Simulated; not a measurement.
Consider GeS (Pnma).

It takes space group Pnma (No. 62, orthorhombic). The conventional cell has a = 10.481 Å, b = 3.646 Å, c = 4.299 Å, α = 90.00°, β = 90.00°, γ = 90.00°. Ge has 3 S at 2.44 to 2.45 Å nearest. Nearest to S lie 3 Ge at 2.44 to 2.45 Å. Farther neighbours and most contacts between anions are not listed.

```
Ge S
1.0
    10.48100    0.00000    0.00000
     0.00000    3.64600    0.00000
     0.00000    0.00000    4.29900
Ge S
4 4
Cartesian
  1.2797 0.9115 0.5490
  3.9608 2.7345 2.6985
  6.5202 0.9115 1.6005
  9.2013 2.7345 3.7500
  8.9036 0.9115 2.1594
  6.8179 2.7345 0.0099
  3.6631 0.9115 4.2891
  1.5774 2.7345 2.1396
```

The cell and positions come from the Crystallography Open Database and are kept as given unless a step says otherwise. PAW set soft_2, made with PBE.

Gaps computed with an electronic-structure code without a self-energy: LDA 1.04 eV, PBE 1.12 eV, PBE+SOC 1.12 eV, HSE06 1.67 eV and PBE0 2.30 eV.

Question: Estimate the G0W0@PBE gap with 2×4×4 mesh, 1055 empty bands, screening to 200 eV, default PAW files.

About 1.60 eV: on its mesh the run moves the gap from 1.13 eV by +0.47 eV. Among the scalar-relativistic levels given, HSE06 is nearest (+0.07 eV). Bands and cutoff are finite, so the gap is not at the basis limit. The miss can reach some tenths of an eV and take either sign; the mesh is an error of its own. The 2×4×4 mesh is coarse for this cell (its supercell is 15 Å along the shortest edge). The RPA ε∞ on it, from the PBE start, is 11.05, 11.57 and 16.02; such meshes misread the long-range screening, most where the gap is narrow. The many-body steps are scalar-relativistic: spin-orbit coupling is not in them.

Wall times in the study that this comes from, which may hold more runs than are used here (GeS, 8 atoms, cutoff 420 eV), all on 1 × NVIDIA H100 80GB HBM3 (shared by up to 6 runs) with 2 threads of AMD EPYC 7R13 (Zen 3), shared host:

| run | level | k-mesh | empty bands | screening cutoff | frequencies | wall time |
| --- | --- | --- | --- | --- | --- | --- |
| SCF and bands | PBE | 2×6×6 | – | – | – | 7.4 s |
| G0W0 | PBE | 2×4×4 | 1055 | 200 eV | contour deformation | 69 s |
| SCF and bands | HSE06 | 2×4×4 | – | – | – | 29 s |
| SCF and bands | PBE, spin-orbit | 2×6×6 | – | – | – | 8.3 s |
| SCF and bands | PBE0 | 2×4×4 | – | – | – | 36 s |
| SCF and bands | LDA | 2×6×6 | – | – | – | 3.8 s |

[Paths, hosts, dates, memory and timing lines, banners, echoed tables and standing remarks are left out of the program output.]

[Logs are printed without paths, hosts, clocks, repeated set-up lines and the standing remarks that a program may print on its own settings, such as how far it seeks lower states.]

[Runs of the session that timed out or met a known fault of the program may be left out.]

[Cells called generated may have been cut or substituted from an entry of the Crystallography Open Database or the Materials Project.]

[Hosts, paths, dates, database ids (printed as entryN), source tags and the programs' standing remarks are cut or masked in the printed files.]
